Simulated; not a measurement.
**V_Ga (−2) in a 72-atom cell of GaN (P6_3mc)**

Aim: the structure, spin and electronic states of V_Ga in GaN (P6_3mc) with charge −2. The model is a cell of 72 host atoms with 1 Ga taken out.

Calculated with an electronic-structure code; plane-wave PAW DFT, r2SCAN; relaxation and single points of a defect supercell at fixed charge in a uniform background.

### 1. The structure

The cell holds 71 atoms: 35 Ga and 36 N. Its edges and angles: a = 9.550 Å, b = 9.550 Å, c = 10.368 Å, α = 90.0°, β = 90.0°, γ = 120.0°. It derives from GaN (space group P6_3mc). Nearest the centre at fractional (0.444, 0.556, 0.500): N11 at 1.95 Å, N42 at 1.95 Å, N34 at 1.95 Å, N39 at 1.95 Å, Ga44 at 3.18 Å, Ga13 at 3.18 Å, Ga36 at 3.18 Å, Ga9 at 3.18 Å. The cell carries charge −2.

As a file:

```xyz
71
Lattice="9.5498 0.0000 0.0000 -4.7749 8.2704 0.0000 0.0000 0.0000 10.3677" Properties=species:S:1:pos:R:3 pbc="T T T"
Ga    1.5916    0.9189    2.5873
Ga    0.0000    1.8379    5.1792
N     1.5916    0.9189    4.5405
N     0.0000    1.8379    1.9486
Ga    1.5916    0.9189    7.7711
Ga    0.0000    1.8379   10.3630
N     1.5916    0.9189    9.7243
N     0.0000    1.8379    7.1324
Ga    0.0000    3.6757    2.5873
Ga   -1.5916    4.5947    5.1792
N     0.0000    3.6757    4.5405
N    -1.5916    4.5947    1.9486
Ga    0.0000    3.6757    7.7711
Ga   -1.5916    4.5947   10.3630
N     0.0000    3.6757    9.7243
N    -1.5916    4.5947    7.1324
Ga   -1.5916    6.4325    2.5873
Ga   -3.1833    7.3515    5.1792
N    -1.5916    6.4325    4.5405
N    -3.1833    7.3515    1.9486
Ga   -1.5916    6.4325    7.7711
Ga   -3.1833    7.3515   10.3630
N    -1.5916    6.4325    9.7243
N    -3.1833    7.3515    7.1324
Ga    4.7749    0.9189    2.5873
Ga    3.1833    1.8379    5.1792
N     4.7749    0.9189    4.5405
N     3.1833    1.8379    1.9486
Ga    4.7749    0.9189    7.7711
Ga    3.1833    1.8379   10.3630
N     4.7749    0.9189    9.7243
N     3.1833    1.8379    7.1324
Ga    3.1833    3.6757    2.5873
N     3.1833    3.6757    4.5405
N     1.5916    4.5947    1.9486
Ga    3.1833    3.6757    7.7711
Ga    1.5916    4.5947   10.3630
N     3.1833    3.6757    9.7243
N     1.5916    4.5947    7.1324
Ga    1.5916    6.4325    2.5873
Ga    0.0000    7.3515    5.1792
N     1.5916    6.4325    4.5405
N     0.0000    7.3515    1.9486
Ga    1.5916    6.4325    7.7711
Ga    0.0000    7.3515   10.3630
N     1.5916    6.4325    9.7243
N     0.0000    7.3515    7.1324
Ga    7.9582    0.9189    2.5873
Ga    6.3665    1.8379    5.1792
N     7.9582    0.9189    4.5405
N     6.3665    1.8379    1.9486
Ga    7.9582    0.9189    7.7711
Ga    6.3665    1.8379   10.3630
N     7.9582    0.9189    9.7243
N     6.3665    1.8379    7.1324
Ga    6.3665    3.6757    2.5873
Ga    4.7749    4.5947    5.1792
N     6.3665    3.6757    4.5405
N     4.7749    4.5947    1.9486
Ga    6.3665    3.6757    7.7711
Ga    4.7749    4.5947   10.3630
N     6.3665    3.6757    9.7243
N     4.7749    4.5947    7.1324
Ga    4.7749    6.4325    2.5873
Ga    3.1833    7.3515    5.1792
N     4.7749    6.4325    4.5405
N     3.1833    7.3515    1.9486
Ga    4.7749    6.4325    7.7711
Ga    3.1833    7.3515   10.3630
N     4.7749    6.4325    9.7243
N     3.1833    7.3515    7.1324
```

The host's dielectric constants go in as inputs: (5.83, 5.83, 6.02) for the electrons alone, (10.10, 10.10, 11.19) with the ions, computed on the host (DFPT, PBEsol, on the r2SCAN cell), and a cell off the functional's own equilibrium shifts the ionic part.

The cell's shortest repeat is 9.5 Å.

The total moment is held at 1 μB.

### 2. Relaxation, r2SCAN

Each atom starts 0.05 Å or so off its site in a random direction: a symmetric start keeps its symmetry, and would miss off-centre moves and Jahn–Teller distortions. Forces are taken at one point at (¼, ¼, ¼). The cell holds 2 electrons more than the neutral one, with a uniform background that keeps it neutral on the whole. The electron count is odd, so at least one spin is unpaired; this run locks the moment at 1 μB.

File qm2_M1.relax/input.yaml:

```yaml
crystal:
  lattice:
    - [3.18327254, 0.0, 0.0]
    - [-1.59163627, 2.75679489, 0.0]
    - [0.0, 0.0, 5.18383161]
  atoms:
    - { symbol: Ga, position: [0.66666667, 0.33333333, 0.49910624] }
    - { symbol: Ga, position: [0.33333333, 0.66666667, 0.99910624] }
    - { symbol: "N", position: [0.66666667, 0.33333333, 0.87589376] }
    - { symbol: "N", position: [0.33333333, 0.66666667, 0.37589376] }
  supercell: [3, 3, 2]
  defects: [{ vacancy: 33 }]
total_charge: -2
basis:
  ecutwfc: 500
  xc_grid: 2
hamiltonian:
  xc: r2scan
  pseudopotentials: { kind: paw, paw: { folder: soft_1 } }
kpoints:
  mp_grid: { grid: [1, 1, 1], shift: [0.25, 0.25, 0.25] }
magnetization:
  spin_polarized: true
  initial_magnetization: 1
  spin_locking: { lock_magnetization: hard }
scf:
  occupations: { method: fixed }
  max_iter: 100
output:
  forces: true
  charged_corrections: { epsilon: [5.83, 5.83, 6.02], static_epsilon: [10.1, 10.1, 11.19] }
relax:
  f_tol: 0.02
  max_steps: 80
  random_displacement: { amplitude: 0.05, seed: 3551 }
checkpoint:
  write: "../qm2_M1.relax.run"
  compress: false
  write_wavefunctions: true
  write_every: 100000
```

The run is started by

```bash
dft run input.yaml --threads 8 --pin off --max-ram 15073MiB --backend cpu --events-out ev --progress --plain --runs-dir out
```

Numbers of over 12 decimals in the logs are rounded to 6 here.

The program printed:

```text
[... repeated set-up lines and file paths are left out, and long positions are rounded to six places ...]
Warning: This run holds its total moment fixed (magnetization.spin_locking.lock_magnetization: hard) and mixes its density by anderson or broyden (scf.mixing.algorithm, typed or taken by auto). [...]
Engine: dft, aarch64-unknown-linux-gnu
Pseudopotentials: kind: paw
Pseudopotential: Ga, paw, valence charge 13, recommended cutoff 500 eV (meta_gga), soft_1/Ga.paw
Pseudopotential: N, paw, valence charge 5, recommended cutoff 500 eV (meta_gga), soft_1/N.paw
Functional definition: r2SCAN
  parameter k0 = 0.174
  parameter k1 = 0.065
  parameter a1 = 4.9479
  exchange = r2scan_x(k0 = k0, k1 = k1, a1 = a1)
  correlation = r2scan_c
Crystal: 71 atoms, lattice volume = 818.845 Å³
Basis set: ecut = 500 eV, 20899 PW (Γ), exchange–correlation on 144×144×160 points (8 copies of the dense FFT grid, shifted against one another)
Bands: 390, of which v1, the nominal top of the filled ones, is band 319 counted from 1 (318 counted from 0)
Symmetry: 1 space group operations
k-points: 1
Non-local potential: Ga, projectors of the file, l = 0: 2, l = 1: 2, l = 2: 3, l = 3: 1
Non-local potential: N, projectors of the file, l = 0: 2, l = 1: 2, l = 2: 1
PAW form: soft (Blöchl's): semilocal exchange-correlation on the pseudo side does not see the compensation charge
PAW frozen core: Ga, regenerated for the run's functional (the file was generated under x = pbe(κ = 0.804, μ = 0.219515), c = pbe(β = 0.066725))
PAW frozen core: N, regenerated for the run's functional (the file was generated under x = pbe(κ = 0.804, μ = 0.219515), c = pbe(β = 0.066725))
PAW one-centre angular grid: Ga, 590 points (default); XC on 160 Gauss nodes
PAW one-centre angular grid: N, 302 points (default); XC on 160 Gauss nodes
Initial density: superposition of atomic densities (chi_scale 0.1, normalization cell, long waves kept (reshape's long-wave potential 0.25 eV rms))
Starting moments: Σ|m| = 1 μB on 71 of 71 sites
Initial wavefunctions: pseudopotential atomic-orbital guess
Functional: x = r2scan, c = r2scan; τ floored in thin density (d = 2e-4 eV/Å³)
SCF iter   1: F=—  HF=-146543.871606 eV  |F-HF|=—  |Δ(HF+E_count)|=         —  Δρ=5.35e-2 (↑5.24e-2 ↓5.35e-2)  dr2=7.94e1  dr2_τ=2.51e0  dr2_m=2.40e-1  M=1.000 μB ∫|m|=1.078 μB  β_m=1.20  ethr=3.10e-3  ⟨swp⟩=4.0  Hψ=2064  notcnv=0  defer=134
preconditioner: auto → Resta (q_TF=auto, 2.616 Å⁻¹)  ε∞=4.5  [insulator: Δε(μ)=0.217 eV  Ē_g=17.507 eV  n_scr=236 (ndim 8)  ℏωp=32.8 eV  f_vac=0.000  ε∞_Penn≈4.5]
spin=Collinear: Resta preconditioning applied to the charge; magnetization (m = ρ↑ − ρ↓) channel mixes plain (no charge-response kernel on spin).
SCF iter   2: F=—  HF=-146532.449261 eV  |F-HF|=—  |Δ(HF+E_count)|=    1.14e1  Δρ=3.39e-2 (↑3.39e-2 ↓3.36e-2)  dr2=2.82e1  dr2_τ=1.22e-1  dr2_m=4.75e-3  M=1.000 μB ∫|m|=1.223 μB  β_m=1.20  ethr=3.10e-3  ⟨swp⟩=2.0  Hψ=1483  notcnv=0  defer=135  κ⁻¹=1.0e0(r=1)
SCF iter   3: F=—  HF=-146531.168304 eV  |F-HF|=—  |Δ(HF+E_count)|=    1.28e0  Δρ=1.69e-2 (↑1.62e-2 ↓1.69e-2)  dr2=4.83e0  dr2_τ=3.28e-2  dr2_m=2.85e-2  M=1.000 μB ∫|m|=1.314 μB  β_m=1.20  ethr=3.10e-3  ⟨swp⟩=2.0  Hψ=1283  notcnv=0  defer=136  κ⁻¹=8.6e-2(r=2)
SCF iter   4: F=—  HF=-146531.487172 eV  |F-HF|=—  |Δ(HF+E_count)|=   3.19e-1  Δρ=1.08e-2 (↑9.84e-3 ↓1.08e-2)  dr2=2.16e0  dr2_τ=1.82e-2  dr2_m=3.06e-2  M=1.000 μB ∫|m|=1.302 μB  β_m=1.20  ethr=7.58e-4  ⟨swp⟩=2.0  Hψ=1153  notcnv=0  defer=136  κ⁻¹=1.1e-2(r=3)
SCF iter   5: F=—  HF=-146531.350319 eV  |F-HF|=—  |Δ(HF+E_count)|=   1.37e-1  Δρ=4.22e-3 (↑4.22e-3 ↓4.20e-3)  dr2=3.98e-1  dr2_τ=9.71e-3  dr2_m=2.63e-2  M=1.000 μB ∫|m|=1.249 μB  β_m=1.20  ethr=3.39e-4  ⟨swp⟩=2.5  Hψ=1228  notcnv=0  defer=139  κ⁻¹=7.6e-3(r=4)
SCF iter   6: F=—  HF=-146531.468448 eV  |F-HF|=—  |Δ(HF+E_count)|=   1.18e-1  Δρ=8.85e-3 (↑2.21e-3 ↓8.85e-3)  dr2=1.03e0  dr2_τ=1.82e-2  dr2_m=1.50e-1  M=1.000 μB ∫|m|=1.297 μB  β_m=1.20  ethr=6.25e-5  ⟨swp⟩=2.0  Hψ=1327  notcnv=0  defer=139  κ⁻¹=1.1e-3(r=5)
SCF iter   7: F=—  HF=-146531.484142 eV  |F-HF|=—  |Δ(HF+E_count)|=   1.57e-2  Δρ=3.89e-3 (↑1.72e-3 ↓3.89e-3)  dr2=2.32e-1  dr2_τ=3.28e-3  dr2_m=2.41e-2  M=1.000 μB ∫|m|=1.254 μB  β_m=1.20  ethr=6.25e-5  ⟨swp⟩=3.0  Hψ=1231  notcnv=0  defer=139  κ⁻¹=3.5e-4(r=6)
SCF iter   8: F=—  HF=-146531.491370 eV  |F-HF|=—  |Δ(HF+E_count)|=   7.23e-3  Δρ=1.37e-3 (↑1.29e-3 ↓1.37e-3)  dr2=2.84e-2  dr2_τ=2.41e-4  dr2_m=1.94e-4  M=1.000 μB ∫|m|=1.249 μB  β_m=1.20  ethr=3.64e-5  ⟨swp⟩=2.0  Hψ=1427  notcnv=0  defer=139  κ⁻¹=2.7e-4(r=7)
SCF iter   9: F=—  HF=-146531.507996 eV  |F-HF|=—  |Δ(HF+E_count)|=   1.66e-2  Δρ=1.05e-3 (↑8.14e-4 ↓1.05e-3)  dr2=1.57e-2  dr2_τ=1.93e-4  dr2_m=1.09e-3  M=1.000 μB ∫|m|=1.255 μB  β_m=1.20  ethr=4.46e-6  ⟨swp⟩=2.0  Hψ=1227  notcnv=0  defer=139  κ⁻¹=1.0e-4(r=8)
SCF iter  10: F=—  HF=-146531.512745 eV  |F-HF|=—  |Δ(HF+E_count)|=   4.75e-3  Δρ=7.95e-4 (↑4.84e-4 ↓7.95e-4)  dr2=9.01e-3  dr2_τ=1.10e-4  dr2_m=7.75e-4  M=1.000 μB ∫|m|=1.253 μB  β_m=1.20  ethr=2.47e-6  ⟨swp⟩=2.0  Hψ=1227  notcnv=0  defer=139  κ⁻¹=7.2e-5(r=8)
SCF iter  11: F=—  HF=-146531.514641 eV  |F-HF|=—  |Δ(HF+E_count)|=   1.90e-3  Δρ=5.22e-4 (↑1.85e-4 ↓5.22e-4)  dr2=3.42e-3  dr2_τ=7.35e-5  dr2_m=5.37e-4  M=1.000 μB ∫|m|=1.251 μB  β_m=1.20  ethr=1.41e-6  ⟨swp⟩=2.5  Hψ=1228  notcnv=0  defer=139  κ⁻¹=1.5e-4(r=8)
SCF iter  12: F=—  HF=-146531.514828 eV  |F-HF|=—  |Δ(HF+E_count)|=   1.87e-4  Δρ=3.52e-4 (↑1.09e-4 ↓3.52e-4)  dr2=1.76e-3  dr2_τ=2.63e-5  dr2_m=2.03e-4  M=1.000 μB ∫|m|=1.251 μB  β_m=1.20  ethr=5.37e-7  ⟨swp⟩=2.5  Hψ=1226  notcnv=0  defer=139  κ⁻¹=6.0e-5(r=8)
SCF iter  13: F=—  HF=-146531.514802 eV  |F-HF|=—  |Δ(HF+E_count)|=   2.59e-5  Δρ=2.15e-4 (↑7.89e-5 ↓2.15e-4)  dr2=6.85e-4  dr2_τ=9.78e-6  dr2_m=7.53e-5  M=1.000 μB ∫|m|=1.251 μB  β_m=1.20  ethr=2.76e-7  ⟨swp⟩=2.0  Hψ=1223  notcnv=0  defer=139  κ⁻¹=5.4e-5(r=8)
SCF iter  14: F=—  HF=-146531.514799 eV  |F-HF|=—  |Δ(HF+E_count)|=   2.46e-6  Δρ=9.31e-5 (↑4.53e-5 ↓9.31e-5)  dr2=1.24e-4  dr2_τ=1.84e-6  dr2_m=1.24e-5  M=1.000 μB ∫|m|=1.251 μB  β_m=1.20  ethr=1.07e-7  ⟨swp⟩=2.5  Hψ=1288  notcnv=0  defer=139  κ⁻¹=1.4e-5(r=8)
SCF iter  15: F=—  HF=-146531.514852 eV  |F-HF|=—  |Δ(HF+E_count)|=   5.24e-5  Δρ=3.47e-5 (↑2.79e-5 ↓3.47e-5)  dr2=1.61e-5  dr2_τ=2.60e-7  dr2_m=9.54e-7  M=1.000 μB ∫|m|=1.251 μB  β_m=1.20  ethr=1.94e-8  ⟨swp⟩=2.5  Hψ=1224  notcnv=0  defer=139  κ⁻¹=2.0e-5(r=8)
[...]
SCF iter   6: F=—  HF=-146534.131736 eV  |F-HF|=—  |Δ(HF+E_count)|=   2.47e-6  Δρ=1.53e-5 (↑9.64e-6 ↓1.53e-5)  dr2=3.28e-6  dr2_τ=7.53e-8  dr2_m=4.10e-7  M=1.000 μB ∫|m|=1.225 μB  β_m=1.20  ethr=2.64e-9  ⟨swp⟩=2.0  Hψ=1253  notcnv=0  defer=130  κ⁻¹=2.3e-4(r=5)
SCF iter   7: F=—  HF=-146534.131736 eV  |F-HF|=—  |Δ(HF+E_count)|=   6.67e-7  Δρ=1.11e-5 (↑6.67e-6 ↓1.11e-5)  dr2=2.22e-6  dr2_τ=2.91e-8  dr2_m=1.77e-7  M=1.000 μB ∫|m|=1.225 μB  β_m=1.20  ethr=5.15e-10  ⟨swp⟩=2.0  Hψ=1229  notcnv=0  defer=130  κ⁻¹=2.0e-4(r=6)
SCF iter   8: F=—  HF=-146534.131736 eV  |F-HF|=—  |Δ(HF+E_count)|=   3.10e-7  Δρ=4.90e-6 (↑4.57e-6 ↓4.90e-6)  dr2=5.83e-7  dr2_τ=7.24e-9  dr2_m=3.82e-8  M=1.000 μB ∫|m|=1.225 μB  β_m=1.20  ethr=3.49e-10  ⟨swp⟩=2.0  Hψ=1229  notcnv=0  defer=130  κ⁻¹=1.3e-4(r=7)
SCF iter   9: F=—  HF=-146534.131737 eV  |F-HF|=—  |Δ(HF+E_count)|=   2.60e-7  Δρ=3.60e-6 (↑2.86e-6 ↓3.60e-6)  dr2=2.78e-7  dr2_τ=2.43e-9  dr2_m=1.10e-8  M=1.000 μB ∫|m|=1.225 μB  β_m=1.20  ethr=9.15e-11  ⟨swp⟩=2.0  Hψ=1251  notcnv=0  defer=130  κ⁻¹=2.9e-5(r=8)
SCF iter  10: F=—  HF=-146534.131737 eV  |F-HF|=—  |Δ(HF+E_count)|=   5.64e-8  Δρ=1.39e-6 (↑1.07e-6 ↓1.39e-6)  dr2=6.03e-8  dr2_τ=4.88e-10  dr2_m=1.14e-9  M=1.000 μB ∫|m|=1.225 μB  β_m=1.20  ethr=1.57e-11  ⟨swp⟩=2.0  Hψ=2624  notcnv=0  κ⁻¹=6.9e-6(r=8)
SCF iter  11: F=-146534.131737 eV  HF=-146534.131737 eV  |F-HF|=6.02e-9  |Δ(HF+E_count)|=   3.81e-9  Δρ=5.97e-7 (↑3.55e-7 ↓5.97e-7)  dr2=6.63e-9  dr2_τ=7.20e-11  dr2_m=3.90e-10  M=1.000 μB ∫|m|=1.225 μB  ethr=9.46e-12  ⟨swp⟩=3.0  Hψ=1790  notcnv=0
SCF 7 converged in 11 iterations: F = -146534.131737 eV  dr2 = 6.63e-9
relax step   7: F+E_penalty+E_count = -146534.13173681 eV  Δ(F+E_penalty+E_count) = -2.593e-4 eV  max|allowed force component| = 1.655e-2 eV/Å  Δτ_max = 0.0023 Å  (11 SCF iters, accepted)
NSCF: frozen V_eff on 1 k-points
the band table was solved once a step of the walk had ended and its energy, with any forces and stress, was formed, with the checks that follow a solve (2989 applications of the Hamiltonian). They found nothing against the state; [...]
iter 1 solved again at ethr=1.06e-12 eV; its pass at ethr=3.10e-3 eV (dr2=6.74e-9 eV) is discarded
SCF iter   1: F=—  HF=-146534.131737 eV  |F-HF|=—  |Δ(HF+E_count)|=         —  Δρ=5.98e-7 (↑3.57e-7 ↓5.98e-7)  dr2=6.68e-9  dr2_τ=7.21e-11  dr2_m=3.87e-10  M=1.000 μB ∫|m|=1.225 μB  β_m=1.20  ethr=1.06e-12  ⟨swp⟩=2.0  Hψ=2805  notcnv=0
SCF iter   2: F=-146534.131737 eV  HF=-146534.131737 eV  |F-HF|=1.08e-9  |Δ(HF+E_count)|=   4.48e-9  Δρ=5.22e-7 (↑3.17e-7 ↓5.22e-7)  dr2=7.38e-9  dr2_τ=2.81e-11  dr2_m=1.79e-10  M=1.000 μB ∫|m|=1.225 μB  ethr=1.05e-12  ⟨swp⟩=2.0  Hψ=1423  notcnv=0
SCF 8 converged in 2 iterations: F = -146534.131737 eV  dr2 = 7.38e-9
NSCF: frozen V_eff on 1 k-points
the band table was solved once a step of the walk had ended and its energy, with any forces and stress, was formed, with the checks that follow a solve (2237 applications of the Hamiltonian). They found nothing against the state; [...]
SCF converged after 2 iterations
Stability not checked: this state was not tested for a lower state beside it, because the mixer in use, unlike msr1, does not test its closes by its own steps (another_mixer; see scf.mixing.algorithm and scf.lower_state_search)
Magnetization: 1.0000 μB (319.0000 up, 318.0000 down)
Absolute magnetization: 1.2268 μB (∫|ρ↑−ρ↓|, with the PAW one-centre terms)
Spin contamination: 0.0095 ħ² per cell (⟨S²⟩ above its minimum at these occupations)
Per-site moments (μB) at R_I (Å): [(-3.249826407383121e-5, 0.800131), (0.000379127, 0.768371), (0.00147737, 0.799768), [... 68 left out ...]
Free energy (F): -146534.131737 eV
Harris-Foulkes:  -146534.131737 eV  (|F-HF|=1.08e-9)
Internal energy: -146534.131737 eV  (E = F + TS)
E sigma→0 (E₀):  -146534.131737 eV
Fermi energy:    9.898151 (↑ 9.742008, ↓ 9.898151) eV
--- Per-component energies (eV) ---
  E_band       = -724.076994
  E_kinetic    = 8568.413238
  E_local      = -51482.245788  (includes V_loc(G=0)·N_el)
  E_nonlocal   = -1818.294506
  E_hartree    = 32294.094991
  E_xc         = -4132.552255
  E_vxc        = -5011.515662  (∫ρ·V_xc dr)
  E_paw        = -75079.065983  (= ΣΔE_a)
  E_vpaw       = -15842.906205  (= ΣTr[D̂ρ^β])
  E_aug_tail   = 0.000896  (compensation charges beyond the density's cutoff)
  E_vtau       = 274.281471  (kinetic-family band-sum trace: ∫τ·v_τ [+ j·A + Jᵃ·Aᵃ] dr)
  E_ewald      = -54860.560709
  E_core_change = -23.921620  (= ΣΔE_core)
  E_smearing   = -0.000000  (= −TS)
  E_closure    = -0.000000  (closes the sum)
  E_deformation_potential = -35.449280  (in the stress; not in F)
  Σ components = -146534.131737   (vs F -146534.131737, Δ=0.00e0)
--- Forces (eV/Å), atoms counted from 1 ---
  atom   1  Ga    -0.00144445    -0.00072907     0.00351272
  atom   2  Ga    -0.00146114     0.00173551     0.00218911
  [... 6 atoms left out ...]
  atom   9  Ga    -0.00080553    -0.00081983     0.00592470
  [... 1 atom left out ...]
  atom  11  N      0.00188298     0.00058237     0.00099074
  [... 1 atom left out ...]
  atom  13  Ga    -0.00000887     0.00043014    -0.00289019
  [... 19 atoms left out ...]
  atom  33  Ga    -0.00316351     0.00126114     0.00247625
  atom  34  N     -0.00031883     0.00356952    -0.00253816
  [... 1 atom left out ...]
  atom  36  Ga    -0.00074010    -0.00031951    -0.00057012
  [... 2 atoms left out ...]
  atom  39  N      0.00126209     0.00031417     0.00058165
  atom  40  Ga     0.00160026     0.00294037     0.00587296
  [... 1 atom left out ...]
  atom  42  N      0.00205387    -0.00566257     0.00063442
  [... 1 atom left out ...]
  atom  44  Ga     0.00093794    -0.00280762    -0.00488686
  [... 27 atoms left out ...]
  max |Σ_I F_I| component: 4.99e-3 eV/Å
--- Charged-cell corrections in eV (Makov–Payne, q = -2.000 e, ε = [10.100, 10.100, 11.190]) ---
  F (periodic)     = -146534.131737  (uncorrected; the corrections below are reported, never added to it)
  E_corr1          = +0.839508  (monopole, q²α_M/2ε̄L, of the cell on which ε is isotropic)
  F Makov-Payne    = -146533.292229  (F + E_corr1; no measured alignment; for a localised charge, not one spread in a band: unchecked)
  no potential alignment in this run, which stands beside a crystal: run the host's input off dft write-host-input, and read the two finished runs by dft place-levels (neither reads a slab, a wire or a sheet, whose cell leaves a vacuum)
--- Band table (eV) ---
  k-point 0 ↑: bands = ["-7.5179", "-7.3504", "-7.2392", "-7.2140", [... 382 left out ...] "18.2815", "18.3789", "18.4485", "18.6313"]
  k-point 0 ↓: bands = ["-7.5102", "-7.3379", "-7.2312", "-7.2012", [... 382 left out ...] "18.3122", "18.4046", "18.4640", "18.6418"]
--- Relaxed structure (7 steps of the walk, 5 accepted, 0 SCFs on fresh bases) ---
  F+E_penalty+E_count = -146534.13173681 eV   max|allowed force component| = 1.655e-2 eV/Å
  atoms:
    - { symbol: Ga, position: [0.221662, 0.111643, 0.250646] }
    - { symbol: Ga, position: [0.113383, 0.227910, 0.499582] }
    [... 6 atoms left out ...]
    - { symbol: Ga, position: [0.223233, 0.445309, 0.253497] }
    [... 1 atom left out ...]
    - { symbol: N, position: [0.204711, 0.436461, 0.432794] }
    [... 1 atom left out ...]
    - { symbol: Ga, position: [0.227490, 0.447054, 0.746719] }
    [... 19 atoms left out ...]
    - { symbol: Ga, position: [0.553731, 0.445629, 0.249377] }
    - { symbol: N, position: [0.565554, 0.433768, 0.431749] }
    [... 1 atom left out ...]
    - { symbol: Ga, position: [0.552732, 0.446728, 0.748197] }
    [... 2 atoms left out ...]
    - { symbol: N, position: [0.444681, 0.554796, 0.702212] }
    - { symbol: Ga, position: [0.554050, 0.776118, 0.253535] }
    [... 1 atom left out ...]
    - { symbol: N, position: [0.562969, 0.794710, 0.432808] }
    [... 1 atom left out ...]
    - { symbol: Ga, position: [0.552384, 0.771997, 0.746733] }
    [... 27 atoms left out ...]
```

The job ended after 5.7 min (8 threads of Arm Neoverse V2, shared host; peak memory 4.9 GiB; 44 min of CPU time).

Step by step:

| step | energy less that of the first step (eV) | largest force component (eV/Å) |
| --- | --- | --- |
| 1 | 0.0000 | 2.6108 |
| 2 | -2.0340 | 1.2315 |
| 3 | -1.4004 | 2.3347 |
| 4 | -2.6073 | 0.2289 |
| 5 | -2.5881 | 0.3950 |
| 6 | -2.6166 | 0.0369 |
| 7 | -2.6168 | 0.0166 |

Relaxation steps 3, 5 were tried and not accepted.

The atoms that moved most (Å, from the sites as typed, ahead of the random displacement, the mean shift of all atoms taken out):

| atom | dx | dy | dz | length |
| --- | --- | --- | --- | --- |
| N34 | 0.153 | -0.089 | -0.070 | 0.190 |
| N42 | -0.004 | 0.140 | -0.059 | 0.152 |
| N11 | -0.123 | -0.066 | -0.059 | 0.151 |
| N39 | 0.012 | -0.007 | 0.142 | 0.143 |
| Ga13 | 0.044 | 0.021 | -0.035 | 0.060 |
| Ga44 | 0.004 | -0.048 | -0.035 | 0.060 |
| Ga41 | 0.028 | -0.042 | -0.006 | 0.051 |
| Ga10 | 0.050 | -0.003 | -0.005 | 0.050 |

The largest force component ends at 0.0166 eV/Å, within the tolerance of 0.02 eV/Å. The energy fell by 2.62 eV, counted from the randomly displaced start.

Neighbours of the ideal centre at the end:

| atom | distance (Å) |
| --- | --- |
| N42 | 2.095 |
| N11 | 2.100 |
| N39 | 2.101 |
| N34 | 2.128 |
| Ga44 | 3.126 |
| Ga13 | 3.128 |
| Ga40 | 3.136 |
| Ga41 | 3.136 |
| Ga9 | 3.139 |
| Ga65 | 3.140 |
| Ga10 | 3.140 |
| Ga36 | 3.142 |
| Ga2 | 3.145 |
| Ga57 | 3.154 |
| Ga26 | 3.157 |
| Ga33 | 3.165 |

(Continued in part 2 of 2.)

[Logs are printed without paths, hosts, clocks, repeated set-up lines and the standing remarks that a program may print on its own settings, such as how far it seeks lower states.]

[Hosts, paths, dates, database ids (printed as entryN), source tags and the programs' standing remarks are cut or masked in the printed files.]

[A defect's name tells the site on which it was built; relaxed atoms can leave that site.]

[For some hosts the program warned that the k-mesh of the response run may be too coarse for force constants and the static dielectric constant; such warnings are not shown here.]
